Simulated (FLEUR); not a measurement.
# Magnetic state of CeCuSn from several starts, part 3 of 3

Wanted: the moments of CeCuSn and the energy of each order that was tried.

FLEUR MaX-R8.1; PBE with U = 6 eV on Ce f; all-electron FLAPW, Dirac cores, scalar-relativistic bands.

So far, largest spin moment in the muffin-tin sphere (μB): step 2 (run 1 (ferro ++)) 0.923; step 3 (order 2, typed as antiferro +-) 0.955.

### 5. Spin–orbit coupling, moments along [001]

Level of this step: PBE with U = 6 eV on Ce f; all-electron FLAPW, Dirac cores, scalar-relativistic bands with spin-orbit coupling (FLEUR).

Spin–orbit coupling ties the spins to the lattice and lets orbital moments form.

A new self-consistent run of the start antiferro +-, with the moments along z. Here n_mmp_mat seeds f states of whole m by Hund's three rules.

Input file inp.xml:

```
<?xml version="1.0" encoding="UTF-8" standalone="no"?>
<fleurInput fleurInputVersion="0.39">
   <comment>
      CeCuSn
   </comment>
   <calculationSetup>
      <cutoffs Kmax="3.6" Gmax="10.8" GmaxXC="10.8" numbands="194"/>
      <scfLoop itmax="120" minDistance="0.0001" maxIterBroyd="15" imix="Anderson" alpha="0.05" precondParam="0.0" spinf="2.0" sdNocoIR="T"/>
      <coreElectrons ctail="T" frcor="F" kcrel="0" coretail_lmax="0"/>
      <xcFunctional name="pbe" relativisticCorrections="F"/>
      <magnetism jspins="2"/>
      <soc l_soc="T" theta="0.0" phi="0.0" spav="F"/>
      <expertModes spex="0" secvar="F"/>
      <geometryOptimization l_f="F" forcealpha="1.0" forcemix="BFGS" epsdisp="0.00001" epsforce="0.00001"/>
      <ldaU l_linMix="F" mixParam="0.05" spinf="1.0"/>
   </calculationSetup>
   <cell>
      <bzIntegration valenceElectrons="74.0" mode="hist" fermiSmearingEnergy="0.00367493">
         <kPointListSelection listName="default-1"/>
         <xi:include xmlns:xi="http://www.w3.org/2001/XInclude" href="kpts.xml"> </xi:include>
      </bzIntegration>
      <xi:include xmlns:xi="http://www.w3.org/2001/XInclude" href="sym.xml"> </xi:include>
      <bulkLattice scale="1.0">
         <bravaisMatrix>
            <row-1>    8.6606148289851088     0.0000000000188973     0.0000000000000000</row-1>
            <row-2>   -4.3303074145020028     7.5003124542969122     0.0000000000000000</row-2>
            <row-3>    0.0000000000000000     0.0000000000000000    14.8626959699789989</row-3>
         </bravaisMatrix>
      </bulkLattice>
   </cell>
   <atomSpecies>
      <species name="Cerium (Ce1.000" element="Ce" atomicNumber="58">
         <mtSphere radius="2.8" gridPoints="925" logIncrement="0.014"/>
         <atomicCutoffs lmax="10" lnonsphr="8"/>
         <electronConfig flipSpins="F">
            <coreConfig>(1s1/2) (2s1/2) (2p1/2) (2p3/2) (3s1/2) (3p1/2) (3p3/2) (4s1/2) (3d3/2) (3d5/2) (4p1/2) (4p3/2) (4d3/2) (4d5/2)</coreConfig>
            <valenceConfig>(5s1/2) (5p1/2) (5p3/2) (6s1/2) (5d3/2) (5d5/2) (4f5/2) (4f7/2)</valenceConfig>
            <stateOccupation state="(5d3/2)" spinUp="0.2" spinDown="0.2"/>
            <stateOccupation state="(5d5/2)" spinUp="0.3" spinDown="0.3"/>
            <stateOccupation state="(4f5/2)" spinUp="0.4285714285714" spinDown="0.0"/>
            <stateOccupation state="(4f7/2)" spinUp="0.5714285714286" spinDown="0.0"/>
         </electronConfig>
         <energyParameters s="6" p="6" d="5" f="4"/>
         <ldaU l="3" U="6.0" J="0.0" l_amf="F"/>
         <lo type="SCLO" l="0" n="5" eDeriv="0"/>
         <lo type="SCLO" l="1" n="5" eDeriv="0"/>
      </species>
      <species name="Cerium (Ce-1.000" element="Ce" atomicNumber="58">
         <mtSphere radius="2.8" gridPoints="925" logIncrement="0.014"/>
         <atomicCutoffs lmax="10" lnonsphr="8"/>
         <electronConfig flipSpins="F">
            <coreConfig>(1s1/2) (2s1/2) (2p1/2) (2p3/2) (3s1/2) (3p1/2) (3p3/2) (4s1/2) (3d3/2) (3d5/2) (4p1/2) (4p3/2) (4d3/2) (4d5/2)</coreConfig>
            <valenceConfig>(5s1/2) (5p1/2) (5p3/2) (6s1/2) (5d3/2) (5d5/2) (4f5/2) (4f7/2)</valenceConfig>
            <stateOccupation state="(5d3/2)" spinUp="0.2" spinDown="0.2"/>
            <stateOccupation state="(5d5/2)" spinUp="0.3" spinDown="0.3"/>
            <stateOccupation state="(4f5/2)" spinUp="0.0" spinDown="0.4285714285714"/>
            <stateOccupation state="(4f7/2)" spinUp="0.0" spinDown="0.5714285714286"/>
         </electronConfig>
         <energyParameters s="6" p="6" d="5" f="4"/>
         <ldaU l="3" U="6.0" J="0.0" l_amf="F"/>
         <lo type="SCLO" l="0" n="5" eDeriv="0"/>
         <lo type="SCLO" l="1" n="5" eDeriv="0"/>
      </species>
      <species name="Copper (Cu)" element="Cu" atomicNumber="29">
         <mtSphere radius="2.44" gridPoints="807" logIncrement="0.015"/>
         <atomicCutoffs lmax="10" lnonsphr="8"/>
         <electronConfig flipSpins="F">
            <coreConfig>(1s1/2) (2s1/2) (2p1/2) (2p3/2) (3s1/2) (3p1/2) (3p3/2)</coreConfig>
            <valenceConfig>(4s1/2) (3d3/2) (3d5/2)</valenceConfig>
            <stateOccupation state="(4s1/2)" spinUp="0.500000" spinDown="0.500000"/>
         </electronConfig>
         <energyParameters s="4" p="4" d="3" f="4"/>
      </species>
      <species name="Tin (Sn)" element="Sn" atomicNumber="50">
         <mtSphere radius="2.44" gridPoints="807" logIncrement="0.016"/>
         <atomicCutoffs lmax="10" lnonsphr="8"/>
         <electronConfig flipSpins="F">
            <coreConfig>(1s1/2) (2s1/2) (2p1/2) (2p3/2) (3s1/2) (3p1/2) (3p3/2) (4s1/2) (3d3/2) (3d5/2) (4p1/2) (4p3/2)</coreConfig>
            <valenceConfig>(5s1/2) (4d3/2) (4d5/2) (5p1/2) (5p3/2)</valenceConfig>
            <stateOccupation state="(5p1/2)" spinUp="0.333333" spinDown="0.333333"/>
            <stateOccupation state="(5p3/2)" spinUp="0.666667" spinDown="0.666667"/>
         </electronConfig>
         <energyParameters s="5" p="5" d="5" f="4"/>
         <lo type="SCLO" l="2" n="4" eDeriv="0"/>
      </species>
   </atomSpecies>
   <atomGroups>
      <atomGroup species="Cerium (Ce1.000">
         <relPos label="                   1">.0000000000 .0000000000 .0000000000</relPos>
         <force calculate="T" relaxXYZ="TTT"/>
      </atomGroup>
      <atomGroup species="Cerium (Ce-1.000">
         <relPos label="                   2">.0000000000 .0000000000 1.000/2.000</relPos>
         <force calculate="T" relaxXYZ="TTT"/>
      </atomGroup>
      <atomGroup species="Copper (Cu)">
         <relPos label="                   3">1.000/3.000 -1.000/3.000 1.000/4.000</relPos>
         <relPos label="                   4">-1.000/3.000 1.000/3.000 -1.000/4.000</relPos>
         <force calculate="T" relaxXYZ="TTT"/>
      </atomGroup>
      <atomGroup species="Tin (Sn)">
         <relPos label="                   5">1.000/3.000 -1.000/3.000 -1.000/4.000</relPos>
         <relPos label="                   6">-1.000/3.000 1.000/3.000 1.000/4.000</relPos>
         <force calculate="T" relaxXYZ="TTT"/>
      </atomGroup>
   </atomGroups>
   <output dos="F" band="F" slice="F">
      <bandDOS minEnergy="-.5*Htr" maxEnergy="0.5*Htr" sigma="0.015" storeEVData="T"/>
      <plotting iplot="0" polar="F">
         <plot TwoD="T" vec1="  1.0  0.0  0.0" vec2="  0.0  1.0  0.0" vec3="  0.0  0.0  1.0" zero="  0.0  0.0  0.0" file="plot"/>
      </plotting>
      <moessbauerParams electricFieldGradient="F" isomerShift="F" coreHyperfine="F" valenceHyperfine="F"/>
   </output>
</fleurInput>
```

Input file crystal.txt:

```
CeCuSn
&input film=F cartesian=F /
4.58299999997  0.00000000001  0.00000000000
-2.29149999999  3.96899442552  0.00000000000
0.00000000000  0.00000000000  7.86500000000
1.8897261246
1.0 1.0 1.0

6
58 0.00000000000  0.00000000000  0.00000000000 : 1.000
58 0.00000000000  0.00000000000  0.50000000000 : -1.000
29 0.33333333333  0.66666666667  0.25000000000
29 0.66666666667  0.33333333333  0.75000000000
50 0.33333333333  0.66666666667  0.75000000000
50 0.66666666667  0.33333333333  0.25000000000

&soc 0.0000000 0.0000000 /
&kpt div1=10 div2=10 div3=6 gamma=T /
```

Command:

```
> OMP_NUM_THREADS=1 inpgen -f crystal.txt > inpgen.log  # inp.xml is then edited as shown
> OMP_NUM_THREADS=1 mpirun -n 8 fleur_MPI > fleur.log
```

Output:

```text
[banner, memory and clock lines left out]
Welcome to FLEUR        (www.flapw.de)
      MaX-Release 8.1          (www.max-centre.eu)

 ========== k-point set info ==========
 Selected k-point list: default-1
 k-point list type: mesh
 10 x 10 x 6
 Number of k points: 104

 [... set-up left out ...]
 Iteration:     1   Distance:      30.23593849 me/bohr^3
 Iteration:     2   Distance:      14.59900461 me/bohr^3
 Iteration:     3   Distance:      10.64221692 me/bohr^3
 Iteration:     4   Distance:      16.66646003 me/bohr^3
 Iteration:     5   Distance:       7.70021674 me/bohr^3
 Iteration:     6   Distance:       2.49427569 me/bohr^3
 Iteration:     7   Distance:       1.41023802 me/bohr^3
 Iteration:     8   Distance:       1.20642923 me/bohr^3
 Iteration:     9   Distance:       0.17688570 me/bohr^3
 Iteration:    10   Distance:       0.12414820 me/bohr^3
[... 20 iterations left out ...]
 Iteration:    31   Distance:       0.00187741 me/bohr^3
 Iteration:    32   Distance:       0.00089025 me/bohr^3
 Iteration:    33   Distance:       0.00057612 me/bohr^3
 Iteration:    34   Distance:       0.00040626 me/bohr^3
 Iteration:    35   Distance:       0.00037228 me/bohr^3
 Iteration:    36   Distance:       0.00035636 me/bohr^3
 Iteration:    37   Distance:       0.00036925 me/bohr^3
 Iteration:    38   Distance:       0.00035116 me/bohr^3
 Iteration:    39   Distance:       0.00017657 me/bohr^3
 Iteration:    40   Distance:       0.00008904 me/bohr^3

 ********************************************************************
 Run finished successfully
 Stop message:
   all done
 ********************************************************************

--- out.xml (last complete iteration) ---
<iteration numberForCurrentRun="   40" overallNumber="   40">
         [... left out ...]
         <bandgap value="0.0000000000" units="eV"/>
         <sumValenceSingleParticleEnergies value="-8.1594694749" units="Htr"/>
         <FermiEnergy value="0.3222830173" units="Htr"/>
         [... left out ...]
         <magneticMomentsInMTSpheres units="muBohr">
            <globalMagMoment atomType="1" vec="0.00000   0.00000   1.01107"/>
            <globalMagMoment atomType="2" vec="0.00000   0.00000  -1.01107"/>
            <globalMagMoment atomType="3" vec="0.00000   0.00000   0.00000"/>
            <globalMagMoment atomType="4" vec="0.00000   0.00000   0.00000"/>
         </magneticMomentsInMTSpheres>
         <orbitalMomentsInMTSpheres units="muBohr">
            <globalMagMoment atomType="1" vec="0.00000   0.00000  -2.90734"/>
            <globalMagMoment atomType="2" vec="0.00000   0.00000   2.90734"/>
            <globalMagMoment atomType="3" vec="0.00000   0.00000   0.00000"/>
            <globalMagMoment atomType="4" vec="0.00000   0.00000   0.00000"/>
         </orbitalMomentsInMTSpheres>
         [... left out ...]
         <totalEnergy value="   -33399.1448968511" units="Htr">
            <sumOfEigenvalues value="   -20282.9660527570">
               <coreElectrons value="-20274.8065832821"/>
               <valenceElectrons value="-8.1594694749"/>
            </sumOfEigenvalues>
         [... left out ...]
            <freeEnergy value="-33399.1477119343"/>
            <extrapolationTo0K value="-33399.1463043927"/>
         </totalEnergy>
         [... left out ...]
         <ldaUDensityMatrixConvergence>
            <distance spin="1" distance="0.000010"/>
            <distance spin="2" distance="0.000010"/>
         </ldaUDensityMatrixConvergence>
         <densityConvergence units="me/bohr^3">
            <chargeDensity spin="1" distance="0.0000594250"/>
            <chargeDensity spin="2" distance="0.0000590535"/>
            <overallChargeDensity distance="0.0000781653"/>
            <spinDensity distance="0.0000890364"/>
         </densityConvergence>
      </iteration>
```

Elapsed: 28 min, on 8 MPI ranks of Arm Neoverse V1, shared host; peak memory 2.1 GiB; 3.8 h of CPU time.

Spin moment in the muffin-tin sphere by atom:

```
atom  spin moment in the muffin-tin sphere (μB)
 Ce1                                       1.01
 Ce2                                      -1.01
 Cu3                                       0.00
 Cu4                                       0.00
 Sn5                                       0.00
 Sn6                                       0.00
```

This step gave:

| Property | Result |
| --- | --- |
| free energy | -908837.1087 eV |
| program's band gap on this mesh (in a metal only a level spacing) | 0 eV |
| magnetization | 0 μB |
| final state | antiferromagnetic |
| orbital moment along the spin | -2.907 μB |

Orbital moment in the sphere, along the spin axis by atom:

```
atom  orbital moment in the sphere, along the spin axis (μB)
 Ce1                                                   -2.91
 Ce2                                                    2.91
 Cu3                                                    0.00
 Cu4                                                    0.00
 Sn5                                                    0.00
 Sn6                                                    0.00
```

### 6. Outcome

| Item | Value |
| --- | --- |
| lowest state found | antiferromagnetic (typed antiferro +-) |
| largest site spin moment | 0.954 μB |
| next finished state | ferromagnetic, 5.33 meV a seeded atom higher |
| orbital moment on the atom of largest spin, along its spin (spin–orbit run) | -2.91 μB |
| spin plus orbital moment | Ce 1.90 μB |

**Reading.** The lowest state found is antiferromagnetic, reached from the start antiferro +-, with moments up to 0.954 μB. The next finished state costs 5.3 meV a seeded atom. The orbital moment is antiparallel to the spin, as Hund's third rule has it for a shell under half filled. The f shell was seeded by Hund's rules, so the run need not end in the lowest state; crystal-field states that mix several m can carry less. Only 2 starts were tried; other patterns of signs, canted and longer-period orders were not. Open f shells have many stationary orbital fillings, so the state need not be the lowest, and spin-only moments miss the orbital part.

[Logs and program files are shortened in this print: banners, set-up blocks, solver, clock and traceback lines can be left out without a mark of their own.]

[Logs are printed without paths, hosts, clocks, repeated set-up lines and the standing remarks that a program may print on its own settings, such as how far it seeks lower states.]

[Hosts, paths, dates, database ids (printed as entryN), source tags and the programs' standing remarks are cut or masked in the printed files.]

[Where a cell is said to come from a database of computed structures, the database is the Materials Project.]
